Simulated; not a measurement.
# Optical response of KClO2, part 2 of 2

Aim: the dielectric function of KClO2, and the optical constants that follow from it.

DFT, PBE, plane-wave PAW, default files, scalar-relativistic, independent-particle optical response without local fields.

So far. Step 2 (Ground state and bands): There is a gap, 2.29 eV on the path, so no carriers' term is needed. The cell is left with a pressure of 3.0 GPa and forces up to 0.73 eV/Å, as it stands unrelaxed at this level.

**3. Spectrum**

With the density converged, the vertical transitions are summed over the zone.

This step: DFT, PBE, plane-wave PAW, default files, scalar-relativistic, independent-particle optical response without local fields.

input.yaml reads:

```yaml
crystal:
  lattice:
    - [3.0723, -3.1899, 0.0]
    - [3.0723, 3.1899, 0.0]
    - [0.0, 0.0, 7.3755]
  atoms:
    - { symbol: K, position: [0.0, 0.0, 0.5] }
    - { symbol: K, position: [0.0, 0.0, 0.0] }
    - { symbol: Cl, position: [0.46861, 0.53139, 0.75] }
    - { symbol: Cl, position: [0.53139, 0.46861, 0.25] }
    - { symbol: O, position: [0.8816, 0.531, 0.25] }
    - { symbol: O, position: [0.1184, 0.469, 0.75] }
    - { symbol: O, position: [0.531, 0.8816, 0.75] }
    - { symbol: O, position: [0.469, 0.1184, 0.25] }
kpoints:
  mp_grid: { grid: [5, 5, 3] }
scf:
  occupations: { method: fixed }
hamiltonian:
  xc: pbe
  pseudopotentials: { kind: paw }
output:
  optics:
    e_range: [0, 14]
    de: 0.05
    sigma: 0.1
    nscf_kmesh: { grid: [6, 6, 4] }
    bands: { spectra_wanted_up_to: 14 }
```

Command:

```bash
$ dft run input.yaml --threads 4 --pin off --max-ram 8192MiB --backend cpu --events-out ev --progress --plain --runs-dir out
```

Numbers of over 12 decimals in the logs are rounded to 6 here.

What it wrote:

```text
[...]
Crystal: 8 atoms, lattice volume = 144.565 Å³
Basis set: ecut = 420 eV, 2837 PW (Γ)
Bands: 36, of which v1, the nominal top of the filled ones, is band 28 counted from 1 (27 counted from 0)
Symmetry: 8 space group operations
[...]
k-points: 18 of 75
[...]
SCF iter   1: F=—  HF=-7499.758763 eV  |F-HF|=—  |Δ(HF+E_count)|=         —  Δρ=1.83e-3  dr2=1.54e-3  ethr=1.77e-3  ⟨swp⟩=4.9  Hψ=2542  notcnv=0  defer=85
[...]
SCF iter  10: F=-7499.762214 eV  HF=-7499.762214 eV  |F-HF|=1.82e-12  |Δ(HF+E_count)|=  2.73e-12  Δρ=1.62e-8  dr2=2.78e-13  ethr=1.00e-12  ⟨swp⟩=11.3  Hψ=2726  notcnv=0
SCF 1 converged in 10 iterations: F = -7499.762214 eV  dr2 = 2.78e-13
[...]
NSCF: frozen V_eff on 39 k-points
[...]
output.optics: what the bands over the 71 summed would add to eps1, eps2 and the energy-loss function is held between a lower and an upper bound (9 Lanczos steps). eps1, eps2 and their loss function (loss_summed_bands) are given on every row as the summed bands alone make them. Along an axis, on a row where the two bounds hold the loss function to about 1 % of the greater of itself and 0.5 % of |1/eps|, its cell (loss_completed) is given, with the completed eps1 and eps2 that it is formed of (a cell that is left empty reads nan in the table and null in the record). The two bounds hold it so along every axis on all 281 rows up to 14.000 eV. [rest of the remark cut]
SCF converged after 10 iterations
Free energy (F): -7499.762214 eV
[...]
Internal energy: -7499.762214 eV  (E = F + TS)
E sigma→0 (E₀):  -7499.762214 eV
Fermi energy:    4.746939 eV
[...]
--- Band table (eV; the first three rows and the last of 18) ---
  k-point 0: bands = [... 24 lower, 1.8765, 1.8922, 4.2657, 4.7469, 8.0162, 9.2788, 9.5512, 9.6949, ... 4 higher]
  k-point 1: bands = [... 24 lower, 1.8211, 1.8263, 4.3777, 4.6168, 8.3606, 9.0047, 9.5810, 9.6533, ... 4 higher]
  k-point 2: bands = [... 24 lower, 1.8673, 1.9161, 4.2183, 4.5933, 8.0817, 8.7409, 9.1654, 9.3053, ... 4 higher]
  k-point 17: bands = [... 24 lower, 2.1302, 2.1782, 3.8971, 3.9783, 7.2933, 7.3409, 7.4062, 7.4435, ... 4 higher]
```

Elapsed: 74 s, on 4 threads of Arm Neoverse V1, shared host; peak memory 1.7 GiB; 4.8 min of CPU time.

Read-outs, printed or worked out from the files:

* electronic dielectric constant ε∞, mean over x, y and z (by symmetry where fewer were run): 2.990
* absorption onset, first axis (α over 10⁴ cm⁻¹, or the direct gap if that lies higher): 4.628 eV
* main peak of Im epsilon, first axis: 6.094 eV
* photocurrent from vertical transitions in a film 500 nm thick on a perfect mirror (two passes), AM1.5G, no front reflection, all carriers collected: 0.2968 mA/cm²
* least direct gap on the mesh: 3.005 eV
* bands summed: 71
* spectra valid up to: 19.73 eV
* program's estimate of the k-sum error in Im epsilon: 0.05 %
* electrons in the f-sum: 35.04

The Im ε by photon energy; read off at these points:

```tsv
photon energy (eV)	E ∥ x	E ∥ y	E ∥ z
2.750	0	0	0
3.000	5.5e-4	2.1e-4	0.0179
3.250	0.0243	0.0118	0.327
3.500	0.0442	0.0265	0.482
3.750	0.0341	0.0474	0.412
4.000	0.0342	0.181	0.291
4.250	0.0396	0.207	0.242
4.500	0.0660	0.0889	0.312
4.750	0.177	0.211	0.235
5.000	1.32	1.17	0.0169
5.250	2.17	1.32	0.0332
5.500	2.40	1.24	0.342
5.750	6.01	1.75	0.602
5.950	7.90	2.31	0.929
6.000	8.19	2.29	0.894
6.100	8.39	2.05	0.787
6.250	7.79	1.56	0.603
6.500	5.49	0.982	0.435
6.750	3.98	0.708	0.270
7.000	3.79	0.770	0.325
7.250	3.18	0.598	0.333
7.500	2.47	0.538	0.721
7.750	2.31	1.09	0.953
8.000	1.97	0.671	0.679
8.250	1.26	0.660	0.536
8.500	0.787	0.512	0.54
8.750	0.983	0.618	0.700
9.000	1.03	0.741	0.788
9.250	2.06	2.27	0.846
9.500	4.43	5.85	1.02
9.600	5.20	6.01	1.17
9.650	5.36	5.92	1.23
9.750	5.20	5.57	1.54
10.000	3.99	4.11	2.45
10.250	4.03	4.08	2.91
10.500	3.48	2.96	2.25
10.750	3.34	2.85	2.25
11.000	2.76	2.80	1.69
11.250	2.41	2.14	1.35
11.500	2.85	2.08	1.57
11.750	2.48	1.88	2.94
12.000	2.59	2.09	3.44
12.250	2.75	2.63	2.52
12.500	2.12	2.05	1.97
12.750	1.69	1.74	1.50
13.000	1.80	1.62	1.18
13.250	1.82	1.39	0.909
13.500	1.53	1.23	0.823
13.750	1.54	1.20	0.799
14.000	1.66	0.931	0.790
```

Table of Re ε by photon energy:

```tsv
photon energy (eV)	E ∥ x	E ∥ y	E ∥ z
0.0	3.70	2.84	2.42
0.5	3.71	2.85	2.43
1.0	3.75	2.86	2.44
1.5	3.80	2.89	2.47
2.0	3.89	2.94	2.50
2.5	4.02	3.00	2.57
3.0	4.21	3.10	2.78
3.5	4.46	3.23	2.60
4.0	4.85	3.44	2.41
4.5	5.59	3.59	2.53
5.0	7.47	4.32	2.55
5.5	8.01	3.63	3.04
6.0	5.54	2.82	2.57
6.5	0.423	2.25	2.42
7.0	1.24	2.83	2.76
7.5	0.982	3.25	3.06
8.0	0.882	3.04	2.55
8.5	2.04	3.71	2.91
9.0	3.49	5.11	3.12
9.5	4.46	5.11	3.56
10.0	1.35	1.44	3.37
10.5	0.822	0.818	1.92
11.0	0.307	0.559	1.72
11.5	0.914	0.967	2.82
12.0	0.704	1.43	1.53
12.5	-0.293	0.357	0.506
13.0	0.529	0.685	0.673
13.5	0.357	0.897	1.12
14.0	0.647	1.06	1.49
```

The loss function −Im 1/ε at q → 0 has structure finer than the step of the table below, so its rows give means over 0.5 eV, whole bins alone (the curve runs from 0 to 14 eV). Peaks (eV: height): E ∥ x 8.10: 0.469, 12.70: 0.584, 13.55: 0.628; E ∥ y 6.20: 0.220, 11.20: 0.406, 13.30: 0.588; E ∥ z 6.05: 0.122, 10.95: 0.296, 13.05: 0.644.

Table of loss function −Im 1/ε at q → 0 by energy loss; means over each step:

```tsv
energy loss (eV)	E ∥ x	E ∥ y	E ∥ z
2.5	0	0	0
3.0	2.0e-4	1.9e-4	0.00955
3.5	0.00202	0.00258	0.0594
4.0	0.00148	0.0135	0.0520
4.5	0.00239	0.0104	0.0463
5.0	0.0230	0.0527	0.00948
5.5	0.0407	0.0874	0.0320
6.0	0.0855	0.169	0.106
6.5	0.182	0.162	0.0703
7.0	0.248	0.0929	0.0411
7.5	0.355	0.0600	0.0725
8.0	0.406	0.0753	0.0970
8.5	0.209	0.0398	0.0649
9.0	0.0833	0.0307	0.0740
9.5	0.115	0.0965	0.0764
10.0	0.213	0.203	0.135
10.5	0.267	0.289	0.235
11.0	0.349	0.342	0.270
11.5	0.348	0.393	0.166
12.0	0.372	0.335	0.259
12.5	0.468	0.438	0.475
13.0	0.523	0.525	0.620
13.5	0.584	0.544	0.432
```

The reflectivity at normal incidence has structure finer than the step of the table below, so its rows give means over 0.25 eV, whole bins alone (the curve runs from 0 to 14 eV). Peaks (eV: height): E ∥ x 6.200: 33.8, 7.200: 25.1, 9.750: 25.5, 12.450: 24.7; E ∥ y 5.850: 13.5, 9.600: 26.9, 10.950: 19.7, 12.400: 18.0; E ∥ z 3.200: 6.83, 5.800: 8.23, 7.500: 8.12, 10.250: 15.3, 12.100: 19.4.

Table of reflectivity at normal incidence by photon energy; means over each step:

```tsv
photon energy (eV)	E ∥ x (%)	E ∥ y (%)	E ∥ z (%)
0.25	9.99	6.53	4.75
0.50	10.0	6.55	4.77
0.75	10.1	6.58	4.79
1.00	10.2	6.62	4.82
1.25	10.3	6.67	4.87
1.50	10.4	6.74	4.92
1.75	10.5	6.82	5.00
2.00	10.7	6.92	5.09
2.25	10.9	7.04	5.21
2.50	11.2	7.18	5.39
2.75	11.5	7.36	5.66
3.00	11.9	7.58	6.29
3.25	12.4	7.87	6.72
3.50	12.8	8.15	5.97
3.75	13.3	8.63	5.42
4.00	14.1	8.98	4.93
4.25	15.1	8.99	5.17
4.50	16.5	9.64	5.31
4.75	18.7	11.4	4.71
5.00	21.7	12.9	5.29
5.25	21.8	11.6	6.41
5.50	24.5	11.3	7.40
5.75	29.6	12.9	7.89
6.00	32.3	12.4	6.76
6.25	33.5	8.39	5.30
6.50	30.4	6.08	5.08
6.75	23.8	6.21	5.46
7.00	21.9	7.17	6.30
7.25	22.1	6.78	7.03
7.50	15.1	8.51	8.05
7.75	13.7	9.37	7.44
8.00	11.7	8.19	6.20
8.25	6.00	9.19	6.47
8.50	4.84	10.3	7.24
8.75	7.49	12.5	8.01
9.00	10.4	15.4	8.46
9.25	16.7	22.0	9.14
9.50	22.3	26.5	10.5
9.75	25.1	26.3	12.9
10.00	22.3	22.5	14.3
10.25	22.5	22.2	14.9
10.50	21.6	18.9	12.1
10.75	21.8	16.7	11.3
11.00	20.4	18.5	8.65
11.25	16.3	13.9	7.38
11.50	17.6	12.5	9.94
11.75	18.1	10.8	15.2
12.00	17.1	11.3	18.5
12.25	20.1	15.2	17.3
12.50	22.7	16.0	14.8
12.75	15.4	11.8	11.4
13.00	13.8	11.1	7.77
13.25	15.3	9.40	4.56
13.50	13.2	7.06	3.26
13.75	10.6	6.41	2.98
```

Values under 1 per cm are given as 1. Absorption coefficient against photon energy:

```tsv
photon energy (eV)	E ∥ x (1/cm)	E ∥ y (1/cm)	E ∥ z (1/cm)
0.0	1	1	1
0.5	1	1	1
1.0	1	1	1
1.5	1	1	1
2.0	1	1	1
2.5	1	1	1
3.0	40.4	17.9	1633
3.5	3717	2613	52776
4.0	3144	19756	37968
4.5	6365	10693	44691
5.0	1.2e5	1.4e5	2686
5.5	2.3e5	1.8e5	54577
6.0	9.0e5	3.9e5	1.7e5
6.5	1.0e6	2.1e5	91723
7.0	8.3e5	1.6e5	69273
7.5	7.0e5	1.1e5	1.6e5
8.0	6.5e5	1.6e5	1.7e5
8.5	2.3e5	1.1e5	1.4e5
9.0	2.5e5	1.5e5	2.0e5
9.5	9.2e5	1.1e6	2.6e5
10.0	1.2e6	1.2e6	6.4e5
10.5	1.2e6	1.1e6	7.7e5
11.0	1.2e6	1.2e6	6.5e5
11.5	1.2e6	9.5e5	5.3e5
12.0	1.2e6	9.0e5	1.3e6
12.5	1.4e6	1.2e6	1.1e6
13.0	1.1e6	9.7e5	7.7e5
13.5	1.1e6	7.7e5	5.0e5
14.0	1.1e6	5.9e5	4.4e5
```

From ε follow the optical constants at some laser and lamp lines:

```tsv
wavelength (nm)	n x	k x	R (%) x	1/α x	n y	k y	R (%) y	1/α y
1550	1.93	0.000	10.1	over 1 mm	1.69	0.000	6.6	over 1 mm
633	1.97	0.000	10.7	over 1 mm	1.71	0.000	6.9	over 1 mm
532	1.99	0.000	11.0	over 1 mm	1.73	0.000	7.1	over 1 mm
450	2.03	0.000	11.5	over 1 mm	1.74	0.000	7.4	over 1 mm
405	2.06	0.000	12.0	73 µm	1.76	0.000	7.6	134 µm
308	2.21	0.008	14.2	3.1 µm	1.86	0.051	9.0	477 nm
248	2.74	0.239	22.0	82 nm	2.10	0.277	13.2	71 nm
```

Rows near the edge hang on the gap, which this functional as a rule makes too small, and phonon-assisted absorption is left out.

A film 1 µm thick would pass 86 % of daylight and look colourless in transmission (x = 0.314, y = 0.331).

The f-sum over the summed bands holds 35.0 of the cell's 56 electrons outside the frozen cores, 28 of which lie in bands more than 12 eV below the Fermi level, whose transitions come at higher energies. Up to 14 eV the strength has a mean oscillator energy of 8.4 eV, and these transitions give 80 % of ε∞ − 1 along x; the rest comes from higher ones.

**4. Static response with local fields**

A static field by perturbation theory: the induced potential is included, and the Born charges come with it.

This step: DFT, PBE, plane-wave PAW, default files, scalar-relativistic, static field response by perturbation theory with local fields.

Changes to input.yaml since step 3:

```diff
@@ -21,8 +21,2 @@
   pseudopotentials: { kind: paw }
-output:
-  optics:
-    e_range: [0, 14]
-    de: 0.05
-    sigma: 0.1
-    nscf_kmesh: { grid: [6, 6, 4] }
-    bands: { spectra_wanted_up_to: 14 }
+dielectric: {}
```

What it wrote:

```text
[...]
Crystal: 8 atoms, lattice volume = 144.565 Å³
Basis set: ecut = 420 eV, 2837 PW (Γ), exchange–correlation on 60×60×100 points (8 copies of the dense FFT grid, shifted against one another)
Bands: 36, of which v1, the nominal top of the filled ones, is band 28 counted from 1 (27 counted from 0)
Symmetry: 8 space group operations
k-points: 38 of 75 (irreducible under 1 space group operation, time reversal used)
[...]
SCF iter   1: F=—  HF=-7499.758592 eV  |F-HF|=—  |Δ(HF+E_count)|=         —  Δρ=1.83e-3  dr2=1.54e-3  ethr=1.77e-3  ⟨swp⟩=5.0  Hψ=5356  notcnv=0  defer=189
[...]
SCF iter   9: F=-7499.762146 eV  HF=-7499.762146 eV  |F-HF|=1.18e-11  |Δ(HF+E_count)|=  5.42e-10  Δρ=2.53e-7  dr2=4.05e-11  ethr=1.00e-12  ⟨swp⟩=11.7  Hψ=6190  notcnv=0
SCF 1 converged in 9 iterations: F = -7499.762146 eV  dr2 = 4.05e-11
[...]
DFPT response loops at Γ: preconditioner auto → Resta (q_TF=auto, 2.329 Å⁻¹)  ε∞=4.9 (no band partly filled); β = 1.00, the filter's whole step (`scf.mixing.beta` (0.50) is not read by the response loops at its default; to damp them type it under 1.00, their step now; it binds the ground state too); Broyden in place of MSR1
── the response to a field inside a basis, on 6×6×4 k-points: an SCF that follows is theirs, and a resumed run solves both again ──
Bands: 29, of which v1, the nominal top of the filled ones, is band 28 counted from 1 (27 counted from 0)
k-points: 24 of 144
[...]
Eigensolver: Dense (24 Hₖ)
SCF iter   1: F=—  HF=-7499.718608 eV  |F-HF|=—  |Δ(HF+E_count)|=         —  Δρ=2.67e-4  dr2=2.65e-5  ethr=1.00e-1
[...]
SCF iter   4: F=-7499.718627 eV  HF=-7499.718627 eV  |F-HF|=1.69e-8  |Δ(HF+E_count)|=   8.69e-7  Δρ=4.96e-6  dr2=4.45e-8  ethr=2.29e-9
SCF 1 converged in 4 iterations: F = -7499.718627 eV  dr2 = 4.45e-8
[...]
SCF converged after 9 iterations
Free energy (F): -7499.762146 eV
[...]
Internal energy: -7499.762146 eV  (E = F + TS)
E sigma→0 (E₀):  -7499.762146 eV
Fermi energy:    4.746935 eV
[...]
--- Band table (eV; the first three rows and the last of 38) ---
  k-point 0: bands = [... 24 lower, 1.8765, 1.8922, 4.2656, 4.7469, 8.0160, 9.2788, 9.5511, 9.6947, ... 4 higher]
  k-point 1: bands = [... 24 lower, 1.8211, 1.8262, 4.3777, 4.6168, 8.3604, 9.0046, 9.5809, 9.6531, ... 4 higher]
  k-point 2: bands = [... 24 lower, 1.8673, 1.9161, 4.2182, 4.5933, 8.0815, 8.7408, 9.1652, 9.3052, ... 4 higher]
  k-point 37: bands = [... 24 lower, 1.9728, 2.0025, 4.0480, 4.1559, 7.4670, 7.6208, 8.3546, 8.4541, ... 4 higher]
--- Dielectric response (ions clamped): 3 representative field directions + reference, inside a basis on a mesh of 144 k-points (Σ response iterations 18) ---
  ε∞ (high-frequency dielectric tensor):
        2.950936     0.000000     0.000000
        0.000000     2.490552     0.000000
        0.000000     0.000000     2.220082
  Born effective charges Z* (e; rows j = field, columns β = displacement):
    site 0:
         1.25189    0.00000   -0.00000
        -0.00000    1.15747   -0.05222
         0.00000   -0.00235    1.21690
    site 1:
         1.25189    0.00000    0.00000
        -0.00000    1.15747    0.05222
         0.00000    0.00235    1.21690
    site 2:
         2.25014    0.00000    0.00000
        -0.00000    0.77927    0.00000
         0.00000    0.00000    0.14661
    site 3:
         2.25014    0.00000    0.00000
        -0.00000    0.77927    0.00000
         0.00000    0.00000    0.14661
    site 4:
        -1.75102    0.67674    0.00000
         0.19741   -0.96837    0.00000
         0.00000    0.00000   -0.68176
    site 5:
        -1.75102    0.67674    0.00000
         0.19741   -0.96837    0.00000
         0.00000    0.00000   -0.68176
    site 6:
        -1.75102   -0.67674    0.00000
        -0.19741   -0.96837    0.00000
         0.00000    0.00000   -0.68176
    site 7:
        -1.75102   -0.67674    0.00000
        -0.19741   -0.96837    0.00000
         0.00000    0.00000   -0.68176
  Z* charge neutrality: 3.548e-3 e pre-enforcement
  solved inside a basis spanned on kpoints, on 6×6×4 k-points, its susceptibility summed on 8×8×6: ε∞ is read to err by 9.5e-3, Z* by 1.1e-2 e (field_mesh: kpoints solves on kpoints); Z* is corrected for what the basis lacks
```

It took 53 s on 4 threads; peak memory 1.2 GiB; 3.3 min of CPU time.

Numbers from this step:

* electronic dielectric constant ε∞, mean over x, y and z (by symmetry where fewer were run): 2.554

ε∞ with local fields:

```
2.95 0.00 0.00
0.00 2.49 0.00
0.00 0.00 2.22
```

Diagonal elements. Born, by row:

```tsv
atom	Z*xx (e)	Z*yy (e)	Z*zz (e)
K1	1.252	1.157	1.217
K2	1.252	1.157	1.217
Cl3	2.25	0.779	0.147
Cl4	2.25	0.779	0.147
O5	-1.751	-0.968	-0.682
O6	-1.751	-0.968	-0.682
O7	-1.751	-0.968	-0.682
O8	-1.751	-0.968	-0.682
```

The principal values of the ε∞ with local fields are 2.22, 2.49 and 2.95.

**5. Results**

```
gap on the path                                                                                                                                     : 2.29 eV
least direct gap on the path                                                                                                                        : 3.01 eV
electronic dielectric constant ε∞, mean over x, y and z (by symmetry where fewer were run) (independent particles)                                  : 2.99
absorption onset, first axis (α over 10⁴ cm⁻¹, or the direct gap if that lies higher)                                                               : 4.63 eV
main peak of Im epsilon, first axis                                                                                                                 : 6.09 eV
photocurrent from vertical transitions in a film 500 nm thick on a perfect mirror (two passes), AM1.5G, no front reflection, all carriers collected : 0.297 mA/cm²
electronic dielectric constant ε∞, mean over x, y and z (by symmetry where fewer were run) (static response with local fields)                      : 2.55
```

What this shows: At this level (PBE, independent particles) KClO2 has a mean ε∞ = 2.99 (2.55 with local fields) and n = 1.93 at 1550 nm (E ∥ x); absorption sets in near 4.6 eV, and Im ε peaks at 6.1 eV (E ∥ x). The gap is indirect (2.29 eV), so absorption without phonons can begin only at the direct gap of 3.01 eV. The absorption coefficient passes 10⁴ cm⁻¹ only at 4.63 eV, 1.62 eV above the least direct gap: the lowest transitions are weak or forbidden for this polarisation, or few states take part. Distinct maxima of Im ε, read by a parabola through the highest points, lie at 6.09 eV (8.4), 9.67 eV (5.4), 11.56 eV (2.9) and 12.32 eV (2.8) for E ∥ x. The static values by axis are 3.70 (x), 2.84 (y), 2.42 (z). The f-sum over the summed bands holds 35.0 of the cell's 56 electrons outside the frozen cores, 28 of which lie in bands more than 12 eV below the Fermi level, whose transitions come at higher energies. Up to 14 eV the strength has a mean oscillator energy of 8.4 eV, and these transitions give 80 % of ε∞ − 1 along x; the rest comes from higher ones. A film 1 µm thick would pass 86 % of daylight and look colourless in transmission (x = 0.314, y = 0.331). With local fields and the functional's kernel the static response is 2.55 against 2.99 for independent particles (-15 %). In the base spectrum excitons and phonon-assisted transitions are missing, and so are local fields; PBE gaps are as a rule too small, which pulls the onset down and ε∞ up. In the base run ε includes the program's bounded estimate of what the bands above those summed add.

[Logs are printed without paths, hosts, clocks, repeated set-up lines and the standing remarks that a program may print on its own settings, such as how far it seeks lower states.]

[Hosts, paths, dates, database ids (printed as entryN), source tags and the programs' standing remarks are cut or masked in the printed files.]
